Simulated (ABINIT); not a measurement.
## MgI2: electron–phonon self-energy of the band edges in ABINIT

Wanted: Fan–Migdal and Debye–Waller terms at the band edges of MgI2, and their convergence with the wavevector mesh.

Calculated with ABINIT 10.8.3; DFT LDA, scalar-relativistic, plane waves, PseudoDojo norm-conserving pseudopotentials.

The database entry behind the starting cell has ideal inner coordinates that were not refined, so it need not match the best structure at ambient conditions.

**1. The structure**

Symmetry: P-3m1, No. 164, trigonal system. Conventional cell: a = 4.140 Å, b = 4.140 Å, c = 6.880 Å, α = 90.00°, β = 90.00°, γ = 120.00°. Nearest to Mg lie 6 I at 2.94 Å. I has 3 Mg at 2.94 Å nearest. Farther neighbours and most contacts between anions are not listed.

**2. Relaxation**

Band edges move by tens of meV for each per cent of volume, so cell and ions are relaxed before anything is read from the bands.

The input, relax.abi:

```
# relaxation
ionmov 2
optcell 2
ecutsm 0.5
dilatmx 1.08
ntime 40
tolmxf 2.0d-06
tolvrs 1.0d-14
prtwf 0
prtden 0
chksymtnons 0

# basis, mesh and filling
ecut 42.0
ngkpt 6 6 2
nshiftk 1
shiftk 0.0 0.0 0.0
istwfk *1
occopt 1
nband 12
nstep 100
diemac 9.0
prtebands 0
prtgsr 0

# cell and atoms
acell 7.823466156 7.823466153 13.00131574
rprim 
    1.0 0.0 0.0
    -0.5000000002 0.8660254037 0.0
    0.0 0.0 1.0
ntypat 2
znucl 12 53
natom 3
typat 1 2 2
xred 
    0.0 0.0 0.0
    0.33333333 0.66666667 0.25
    0.66666667 0.33333333 0.75
pp_dirpath "./pseudo"
pseudos "Mg.upf, I.upf"
```

Started as:

```
$ OMP_NUM_THREADS=1 mpirun -n 4 abinit relax.abi > relax.log
```

Numbers of over 12 decimals in the logs are rounded to 6 here.

What it wrote:

```text
- input  file    -> relax.abi
- output file    -> relax.abo
- root for input  files -> relaxi
- root for output files -> relaxo

 Symmetries : space group P-3 m 1 (#164); Bravais hP (primitive hexag.)
================================================================================
 Values of the parameters that define the memory need of the present run
     intxc =       0    ionmov =       2      iscf =       7    lmnmax =       6
[...]
0.16667    0.02778
           xangst     -2.3561344033E-26 -6.8200440102E-26  4.1179390958E-21
[...]
xcart     -4.4524487381E-26 -1.2888015346E-25  7.7817770943E-21
[...]
xred     -1.5424922348E-26 -1.9300754096E-26  6.1596740080E-22
                       3.3333333333E-01  6.6666666667E-01  2.4788494854E-01
                       6.6666666667E-01  3.3333333333E-01  7.5211505146E-01
            znucl       12.00000   53.00000

================================================================================
[key lines of the parts left out:]
pressure_GPa:  -3.9642E-05
Total energy (etotal) [Ha]= -8.54275471764001E+01
```

Elapsed: 4.4 min, on 4 MPI ranks of Arm Neoverse V2, shared host; peak memory 0.13 GiB; 18 min of CPU time.

Step by step:

| step | energy less that of the first step (eV) | largest force (eV/Å) | volume (Å³) |
| --- | --- | --- | --- |
| 1 | 0.0000 | 0.3670 | 102.12 |
| 2 | -0.0098 | 0.3233 | 101.51 |
| 3 | -0.0433 | 0.0548 | 96.85 |
| 4 | -0.0436 | 0.0191 | 97.24 |
| 5 | -0.0436 | 0.0202 | 97.21 |
| 6 | -0.0438 | 0.0280 | 96.76 |
| 7 | -0.0440 | 0.0224 | 96.43 |
| 8 | -0.0441 | 0.0062 | 96.25 |
| 9 | -0.0441 | 0.0027 | 96.31 |
| 10 | -0.0442 | 0.0043 | 96.35 |
| 11 | -0.0442 | 0.0047 | 96.38 |
| 12 | -0.0442 | 0.0044 | 96.43 |
| 13 | -0.0442 | 0.0026 | 96.44 |
| 14 | -0.0442 | 0.0007 | 96.41 |
| 15 | -0.0442 | 0.0000 | 96.39 |
| 16 | -0.0442 | 0.0000 | 96.39 |

| conventional cell, symmetrised | before | after | change |
| --- | --- | --- | --- |
| a (Å) | 4.140 | 4.080 | -1.4 % |
| b (Å) | 4.140 | 4.080 | -1.4 % |
| c (Å) | 6.880 | 6.685 | -2.8 % |
| volume (Å³/atom) | 34.04 | 32.13 | -5.6 % |

The atoms that moved most (Å, as changes of fractional coordinates times the final cell):

| atom | dx | dy | dz | length |
| --- | --- | --- | --- | --- |
| I3 | 0.000 | 0.000 | 0.014 | 0.014 |
| I2 | 0.000 | 0.000 | -0.014 | 0.014 |

Final coordinates:

```xyz
3
Lattice="4.0802 0.0000 0.0000 -2.0401 3.5336 0.0000 0.0000 0.0000 6.6853" Properties=species:S:1:pos:R:3 pbc="T T T"
Mg    0.0000    0.0000    0.0000
I     0.0000    2.3557    1.6572
I     2.0401    1.1779    5.0281
```

Numbers from this step:

- free energy: -2324.6020 eV
- volume per atom: 32.13 Å³
- pressure: -3.96e-5 GPa

The relaxation ends with a largest force of 1.2e-5 eV/Å.

**3. Ground state**

The ground state, with its potential written out for the Sternheimer part of the self-energy.

The input, gs.abi:

```
# ground state
tolvrs 1.0d-16
prtden 1
prtwf 1

# basis, mesh and filling
ecut 42.0
ngkpt 6 6 2
nshiftk 1
shiftk 0.0 0.0 0.0
istwfk *1
occopt 1
nband 12
nstep 100
diemac 9.0
prtebands 0
prtgsr 0

# cell and atoms
acell 7.710475035 7.710475035 12.63342359
rprim 
    1.0 0.0 0.0
    -0.5 0.8660254038 0.0
    0.0 0.0 1.0
ntypat 2
znucl 12 53
natom 3
typat 1 2 2
xred 
    0.0 0.0 0.0
    0.3333333333 0.6666666667 0.2478849485
    0.6666666667 0.3333333333 0.7521150515
pp_dirpath "./pseudo"
pseudos "Mg.upf, I.upf"

prtpot 1
```

Started as:

```
$ OMP_NUM_THREADS=1 mpirun -n 4 abinit gs.abi > gs.log
```

What it wrote:

```text
- input  file    -> gs.abi
- output file    -> gs.abo
- root for input  files -> gsi
- root for output files -> gso

 Symmetries : space group P-3 m 1 (#164); Bravais hP (primitive hexag.)
================================================================================
 Values of the parameters that define the memory need of the present run
     intxc =       0    ionmov =       0      iscf =       7    lmnmax =       6
     lnmax =       6     mgfft =      75  mpssoang =       3    mqgrid =    3686
[...]
0.16667    0.02778
           xangst      0.0000000000E+00  0.0000000000E+00  0.0000000000E+00
[...]
xcart      0.0000000000E+00  0.0000000000E+00  0.0000000000E+00
[...]
xred      0.0000000000E+00  0.0000000000E+00  0.0000000000E+00
                       3.3333333333E-01  6.6666666667E-01  2.4788494850E-01
                       6.6666666667E-01  3.3333333333E-01  7.5211505150E-01
            znucl       12.00000   53.00000

================================================================================
[key lines of the parts left out:]
pressure_GPa:  -1.3348E-02
```

Run time: 14 s. Hardware: 4 MPI ranks; peak memory 0.11 GiB.

Numbers from this step:

```
free energy : -2324.6021 eV
pressure    : -0.01335 GPa
```

The run ends at a pressure of -0.01 GPa.

**4. Linear response on the coarse mesh**

Phonons and first-order potentials on the 3×3×2 mesh, with the field response for the long-range dipole terms.

The input, dfpt.abi:

```
ndtset 7

# common to the responses
getwfk_filepath "gso_WFK"
nqpt 1
kptopt 3
rfphon 1
rfatpol 1 3
rfdir 1 1 1
tolvrs 1.0d-08
prtpot 1
prtwf 0
prepgkk 0

# d/dk
qpt1 0.0 0.0 0.0
kptopt1 2
rfphon1 0
rfelfd1 2
iscf1 -3
tolvrs1 0.0
tolwfr1 1.0d-18
prtwf1 1
prtpot1 0

# zone centre: displacements and field
qpt2 0.0 0.0 0.0
kptopt2 2
rfelfd2 3
getddk2 1

# the other wavevectors
qpt3 0.3333333333 0.0 0.0
qpt4 0.3333333333 0.3333333333 0.0
qpt5 0.0 0.0 0.5
qpt6 0.3333333333 0.0 0.5
qpt7 0.3333333333 0.3333333333 0.5
getwfq_filepath3 "gso_WFK"
getwfq_filepath4 "gso_WFK"
getwfq_filepath5 "gso_WFK"
getwfq_filepath6 "gso_WFK"
getwfq_filepath7 "gso_WFK"

# basis, mesh and filling
ecut 42.0
ngkpt 6 6 2
nshiftk 1
shiftk 0.0 0.0 0.0
istwfk *1
occopt 1
nband 12
nstep 100
diemac 9.0
prtebands 0
prtgsr 0

# cell and atoms
acell 7.710475035 7.710475035 12.63342359
rprim 
    1.0 0.0 0.0
    -0.5 0.8660254038 0.0
    0.0 0.0 1.0
ntypat 2
znucl 12 53
natom 3
typat 1 2 2
xred 
    0.0 0.0 0.0
    0.3333333333 0.6666666667 0.2478849485
    0.6666666667 0.3333333333 0.7521150515
pp_dirpath "./pseudo"
pseudos "Mg.upf, I.upf"
```

Started as:

```
$ OMP_NUM_THREADS=1 mpirun -n 4 abinit dfpt.abi > dfpt.log
```

What it wrote:

```text
- input  file    -> dfpt.abi
- output file    -> dfpt.abo
- root for input  files -> dfpti
- root for output files -> dfpto

 DATASET    1 : space group P-3 m 1 (#164); Bravais hP (primitive hexag.)
================================================================================
 Values of the parameters that define the memory need for DATASET  1 (RF).
     intxc =       0      iscf =      -3    lmnmax =       6     lnmax =       6
     mgfft =      75  mpssoang =       3    mqgrid =    3686     natom =       3
[...]
[...]
                       outvars : Printing only first  50 k-points.
           xangst      0.0000000000E+00  0.0000000000E+00  0.0000000000E+00
[...]
xcart      0.0000000000E+00  0.0000000000E+00  0.0000000000E+00
[...]
xred      0.0000000000E+00  0.0000000000E+00  0.0000000000E+00
                       3.3333333333E-01  6.6666666667E-01  2.4788494850E-01
                       6.6666666667E-01  3.3333333333E-01  7.5211505150E-01
            znucl       12.00000   53.00000

================================================================================
```

The job ended after 20 min (4 MPI ranks; peak memory 0.24 GiB).

ε∞:

```
4.87 0.00 0.00
0.00 4.87 0.00
0.00 0.00 4.36
```

The principal values of the ε∞ are 4.36, 4.87 and 4.87.

**5. Bands for the sum, k-mesh 3×3×2**

The sum over wavevectors needs wavefunctions at k + q, with a few empty bands.

The input, nscf3_22.abi:

```
# bands on the mesh of the sum
iscf -2
getden_filepath "gso_DEN"
tolwfr 1.0d-16
nbdbuf 4
prtwf 1

# basis, mesh and filling
ecut 42.0
ngkpt 3 3 2
nshiftk 1
shiftk 0.0 0.0 0.0
istwfk *1
occopt 1
nband 26
nstep 100
diemac 9.0
prtebands 0
prtgsr 0

# cell and atoms
acell 7.710475035 7.710475035 12.63342359
rprim 
    1.0 0.0 0.0
    -0.5 0.8660254038 0.0
    0.0 0.0 1.0
ntypat 2
znucl 12 53
natom 3
typat 1 2 2
xred 
    0.0 0.0 0.0
    0.3333333333 0.6666666667 0.2478849485
    0.6666666667 0.3333333333 0.7521150515
pp_dirpath "./pseudo"
pseudos "Mg.upf, I.upf"
```

Started as:

```
$ OMP_NUM_THREADS=1 mpirun -n 4 abinit nscf3_22.abi > nscf3_22.log
```

What it wrote:

```text
- input  file    -> nscf3_22.abi
- output file    -> nscf3_22.abo
- root for input  files -> nscf3_22i
- root for output files -> nscf3_22o

 Symmetries : space group P-3 m 1 (#164); Bravais hP (primitive hexag.)
================================================================================
 Values of the parameters that define the memory need of the present run
     intxc =       0    ionmov =       0      iscf =      -2    lmnmax =       6
     lnmax =       6     mgfft =      75  mpssoang =       3    mqgrid =    3686
[...]
typat      1  2  2
              wtk        0.05556    0.33333    0.11111    0.05556    0.33333    0.11111
           xangst      0.0000000000E+00  0.0000000000E+00  0.0000000000E+00
[...]
xcart      0.0000000000E+00  0.0000000000E+00  0.0000000000E+00
[...]
xred      0.0000000000E+00  0.0000000000E+00  0.0000000000E+00
                       3.3333333333E-01  6.6666666667E-01  2.4788494850E-01
                       6.6666666667E-01  3.3333333333E-01  7.5211505150E-01
            znucl       12.00000   53.00000

================================================================================
```

Wall time 10 s (4 MPI ranks); peak memory 0.09 GiB.

This step gave:

```yaml
gap_on_the_mesh_of_this_run: 3.564 eV
```

**6. Self-energy, k-mesh 3×3×2, fine mesh 3×3×2**

The Fan–Migdal and Debye–Waller terms at the band edges. High empty bands enter by the Sternheimer equation, and the divergence of polar coupling at the zone centre is integrated analytically.

The input, eph_q3.abi:

```
# electron-phonon self-energy
optdriver 7
eph_task 4
getddb_filepath "merged_DDB"
getdvdb_filepath "merged_DVDB"
getwfk_filepath "nscf3_22o_WFK"
getpot_filepath "gso_POT"
ddb_ngqpt 3 3 2
eph_ngqpt_fine 3 3 2
eph_stern 1
eph_intmeth 1
zcut 0.01 eV
tmesh 0.0 100.0 9
gw_qprange 0
symsigma 1
eph_frohl_ntheta 12
nfreqsp 241
freqspmax 2.4 eV
prtphdos 0
mixprec 1
boxcutmin 1.1
tolwfr 1.0d-14

# basis, mesh and filling
ecut 42.0
ngkpt 3 3 2
nshiftk 1
shiftk 0.0 0.0 0.0
istwfk *1
occopt 1
nband 22
nstep 100
diemac 9.0
prtebands 0
prtgsr 0

# cell and atoms
acell 7.710475035 7.710475035 12.63342359
rprim 
    1.0 0.0 0.0
    -0.5 0.8660254038 0.0
    0.0 0.0 1.0
ntypat 2
znucl 12 53
natom 3
typat 1 2 2
xred 
    0.0 0.0 0.0
    0.3333333333 0.6666666667 0.2478849485
    0.6666666667 0.3333333333 0.7521150515
pp_dirpath "./pseudo"
pseudos "Mg.upf, I.upf"
```

The input, mrgddb.in:

```
merged_DDB
merged
6
dfpto_DS2_DDB
dfpto_DS3_DDB
dfpto_DS4_DDB
dfpto_DS5_DDB
dfpto_DS6_DDB
dfpto_DS7_DDB
```

The input, mrgdv.in:

```
merged_DVDB
merged
28
dfpto_DS2_POT1
dfpto_DS2_POT3
dfpto_DS2_POT4
dfpto_DS2_POT6
dfpto_DS3_POT1
dfpto_DS3_POT2
dfpto_DS3_POT3
dfpto_DS3_POT4
dfpto_DS3_POT5
dfpto_DS3_POT6
dfpto_DS4_POT1
dfpto_DS4_POT3
dfpto_DS4_POT4
dfpto_DS4_POT6
dfpto_DS5_POT1
dfpto_DS5_POT3
dfpto_DS5_POT4
dfpto_DS5_POT6
dfpto_DS6_POT1
dfpto_DS6_POT2
dfpto_DS6_POT3
dfpto_DS6_POT4
dfpto_DS6_POT5
dfpto_DS6_POT6
dfpto_DS7_POT1
dfpto_DS7_POT3
dfpto_DS7_POT4
dfpto_DS7_POT6
```

Started as:

```
$ OMP_NUM_THREADS=1 mpirun -n 4 abinit eph_q3.abi > eph_q3.log
```

What it wrote:

```text
- input  file    -> eph_q3.abi
- output file    -> eph_q3.abo
- root for input  files -> eph_q3i
- root for output files -> eph_q3o

 Symmetries : space group P-3 m 1 (#164); Bravais hP (primitive hexag.)
================================================================================
 Values of the parameters that define the memory need of the present run
     intxc =       0    ionmov =       0      iscf =       7    lmnmax =       6
     lnmax =       6     mgfft =      45  mpssoang =       3    mqgrid =    3686
[...]
tmesh      0.00000000E+00  1.00000000E+02  9.00000000E+00
            typat      1  2  2
           xangst      0.0000000000E+00  0.0000000000E+00  0.0000000000E+00
[...]
xcart      0.0000000000E+00  0.0000000000E+00  0.0000000000E+00
[...]
xred      0.0000000000E+00  0.0000000000E+00  0.0000000000E+00
                       3.3333333333E-01  6.6666666667E-01  2.4788494850E-01
                       6.6666666667E-01  3.3333333333E-01  7.5211505150E-01
             zcut      3.67493222E-04 Hartree
            znucl       12.00000   53.00000

================================================================================
```

The job ended after 4.4 s (4 MPI ranks; peak memory 0.1 GiB; 17 s of CPU time).

Bands 1 to 12 are filled; E_QP and Z are left blank where the level sits near a pole and the linearised equation fails. Self energy, by row:

| T (K) | k1 | k2 | k3 | band | E_KS (eV) | E_QP (eV) | E_QP - E_KS (eV) | Re Sigma(E_KS) (eV) | Im Sigma(E_KS) (eV) | Z | Fan-Migdal (eV) | Debye-Waller (eV) |
| --- | --- | --- | --- | --- | --- | --- | --- | --- | --- | --- | --- | --- |
| 0 | 0 | 0 | 0 | 12 | 1.951 | 2.088 | 0.137 | 0.142 | 0 | 0.964 | -0.088 | 0.23 |
| 0 | 0 | 0 | 0 | 13 | 5.515 | 5.394 | -0.121 | -0.155 | -0.002 | 0.778 | -0.089 | -0.066 |
| 300 | 0 | 0 | 0 | 12 | 1.951 | 2.118 | 0.168 | 0.19 | -0.001 | 0.883 | -1.137 | 1.327 |
| 300 | 0 | 0 | 0 | 13 | 5.515 | - | - | -0.276 | -0.012 | - | -0.34 | 0.064 |
| 600 | 0 | 0 | 0 | 12 | 1.951 | 2.152 | 0.201 | 0.254 | -0.003 | 0.794 | -2.369 | 2.623 |
| 600 | 0 | 0 | 0 | 13 | 5.515 | - | - | -0.428 | -0.025 | - | -0.581 | 0.154 |

Non-adiabatic Allen-Heine-Cardona theory, fixed cell. Shift of the fundamental gap, on the mass shell against temperature:

| temperature (K) | shift of the fundamental gap, on the mass shell (meV) |
| --- | --- |
| 0 | -297 |
| 100 | -330 |
| 200 | -395 |
| 300 | -466 |
| 400 | -537 |
| 500 | -609 |
| 600 | -682 |
| 700 | -754 |
| 800 | -827 |

**7. The electron–phonon self-energy, k-mesh 6×6×4, fine mesh 6×6×4**

A denser mesh for the sum, with the potentials interpolated from the coarse one.

eph_q6.abi, as its differences from eph_q3.abi of step 6:

```diff
@@ -5,6 +5,6 @@
 getdvdb_filepath "merged_DVDB"
-getwfk_filepath "nscf3_22o_WFK"
+getwfk_filepath "nscf6_22o_WFK"
 getpot_filepath "gso_POT"
 ddb_ngqpt 3 3 2
-eph_ngqpt_fine 3 3 2
+eph_ngqpt_fine 6 6 4
 eph_stern 1
@@ -25,3 +25,3 @@
 ecut 42.0
-ngkpt 3 3 2
+ngkpt 6 6 4
 nshiftk 1
```

Started as:

```
$ OMP_NUM_THREADS=1 mpirun -n 4 abinit eph_q6.abi > eph_q6.log
```

What it wrote:

```text
- input  file    -> eph_q6.abi
- output file    -> eph_q6.abo
- root for input  files -> eph_q6i
- root for output files -> eph_q6o

 Symmetries : space group P-3 m 1 (#164); Bravais hP (primitive hexag.)
================================================================================
 Values of the parameters that define the memory need of the present run
     intxc =       0    ionmov =       0      iscf =       7    lmnmax =       6
     lnmax =       6     mgfft =      45  mpssoang =       3    mqgrid =    3686
[...]
tmesh      0.00000000E+00  1.00000000E+02  9.00000000E+00
            typat      1  2  2
           xangst      0.0000000000E+00  0.0000000000E+00  0.0000000000E+00
[...]
xcart      0.0000000000E+00  0.0000000000E+00  0.0000000000E+00
[...]
xred      0.0000000000E+00  0.0000000000E+00  0.0000000000E+00
                       3.3333333333E-01  6.6666666667E-01  2.4788494850E-01
                       6.6666666667E-01  3.3333333333E-01  7.5211505150E-01
             zcut      3.67493222E-04 Hartree
            znucl       12.00000   53.00000

================================================================================
```

Run time: 35 s. Hardware: 4 MPI ranks; peak memory 0.15 GiB; 2.3 min of CPU time.

Bands 1 to 12 are filled; E_QP and Z are left blank where the level sits near a pole and the linearised equation fails. Self energy, by row:

| T (K) | k1 | k2 | k3 | band | E_KS (eV) | E_QP (eV) | E_QP - E_KS (eV) | Re Sigma(E_KS) (eV) | Im Sigma(E_KS) (eV) | Z | Fan-Migdal (eV) | Debye-Waller (eV) |
| --- | --- | --- | --- | --- | --- | --- | --- | --- | --- | --- | --- | --- |
| 0 | 0 | 0 | 0 | 12 | 1.951 | 2.036 | 0.085 | 0.094 | -0.001 | 0.899 | -0.152 | 0.246 |
| 0 | 0 | 0 | 0 | 13 | 5.515 | 5.436 | -0.079 | -0.087 | -0.001 | 0.908 | -0.024 | -0.063 |
| 300 | 0 | 0 | 0 | 12 | 1.951 | 2.071 | 0.12 | 0.163 | -0.004 | 0.737 | -1.514 | 1.677 |
| 300 | 0 | 0 | 0 | 13 | 5.515 | 5.394 | -0.121 | -0.184 | -0.005 | 0.657 | -0.302 | 0.117 |
| 600 | 0 | 0 | 0 | 12 | 1.951 | 2.101 | 0.15 | 0.26 | -0.007 | 0.579 | -3.064 | 3.323 |
| 600 | 0 | 0 | 0 | 13 | 5.515 | - | - | -0.305 | -0.01 | - | -0.564 | 0.259 |
| 0 | 0.5 | 0 | 0.25 | 12 | 1.279 | 1.341 | 0.062 | 0.095 | -0.017 | 0.654 | -0.029 | 0.125 |
| 0 | 0.5 | 0 | 0.25 | 13 | 5.291 | 5.218 | -0.073 | -0.083 | -0.007 | 0.878 | 0.07 | -0.153 |
| 300 | 0.5 | 0 | 0.25 | 12 | 1.279 | - | - | 0.169 | -0.097 | - | -0.836 | 1.004 |
| 300 | 0.5 | 0 | 0.25 | 13 | 5.291 | - | - | -0.117 | -0.045 | - | 0.5 | -0.617 |
| 600 | 0.5 | 0 | 0.25 | 12 | 1.279 | - | - | 0.267 | -0.208 | - | -1.731 | 1.998 |
| 600 | 0.5 | 0 | 0.25 | 13 | 5.291 | - | - | -0.164 | -0.093 | - | 1.038 | -1.202 |

Non-adiabatic Allen-Heine-Cardona theory, fixed cell. Table of shift of the fundamental gap, on the mass shell by temperature:

| temperature (K) | shift of the fundamental gap, on the mass shell (meV) |
| --- | --- |
| 0 | -177 |
| 100 | -195 |
| 200 | -234 |
| 300 | -280 |
| 400 | -327 |
| 500 | -375 |
| 600 | -424 |
| 700 | -473 |
| 800 | -522 |

On the mass shell the zero-point shift moves by +120 meV from the mesh before. The band edge has moved to another point of the mesh, so part of the change comes from another state.

(Continued in part 2 of 3.)

[Launcher and loader lines and one remark on files are left out of these logs.]

[Logs are printed without paths, hosts, clocks, repeated set-up lines and the standing remarks that a program may print on its own settings, such as how far it seeks lower states.]

[Hosts, paths, dates, database ids (printed as entryN), source tags and the programs' standing remarks are cut or masked in the printed files.]
